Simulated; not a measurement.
# Calculated records

```yaml
crystal:
  lattice:
    - [0.0, 2.6087855, 2.6087855]
    - [2.6087855, 0.0, 2.6087855]
    - [2.6087855, 2.6087855, 0.0]
  atoms:
    - { symbol: Sc, position: [0.5, 0.5, 0.5] }
    - { symbol: S, position: [0.0, 0.0, 0.0] }
basis:
  ecutwfc: 420
  xc_grid: 2
hamiltonian:
  xc: pbesol
  pseudopotentials: { kind: paw, paw: { folder: soft_1 }, xc_functional: pbe }
kpoints:
  mp_grid: { grid: [13, 13, 13] }
scf:
  occupations: { method: fermi_dirac, width: 0.05 }
  max_iter: 150
output:
  forces: true
  stress: true
relax:
  f_tol: 0.01
  max_steps: 60
  cell: {}
checkpoint:
  write: "../pbesol.run"
  compress: false
  write_wavefunctions: false
  write_every: 100000
# title: The energy per atom of ScS (Fm-3m)
# method: plane-wave PAW DFT, PBEsol; relaxation of a reference phase for chemical potentials; PAW set soft_1
# program: unnamed code
# settings: cutoff 420 eV, 13×13×13 k-mesh, smearing width 0.05 eV, PAW set soft 1
# cost: 1 run, 3.7 s in all on 4 threads of Arm Neoverse V1, shared host (the runs of this entry)
# notes: This run has no spin polarisation although its electron count is odd.
# formation energy from Sc (hcp) and S (Pnnm): -2.015 eV/atom
# volume per atom, start and end: 17.75 and 17.05 Å³
# cell vectors at the end, lengths: 3.640, 3.640, 3.640 Å
```

Measured cost of this study's runs, whether or not they are used above (cell relaxation, PBEsol, cutoff 420 eV), all on 2 threads of Arm Neoverse V2, shared host:

| formula | atoms | k-mesh | wall time |
| --- | --- | --- | --- |
| Sc | 2 | 13×13×8 | 12 s |
| S | 24 | 6×3×2 | 4.5 min |

[Logs are printed without paths, hosts, clocks, repeated set-up lines and the standing remarks that a program may print on its own settings, such as how far it seeks lower states.]

[Hosts, paths, dates, database ids (printed as entryN), source tags and the programs' standing remarks are cut or masked in the printed files.]
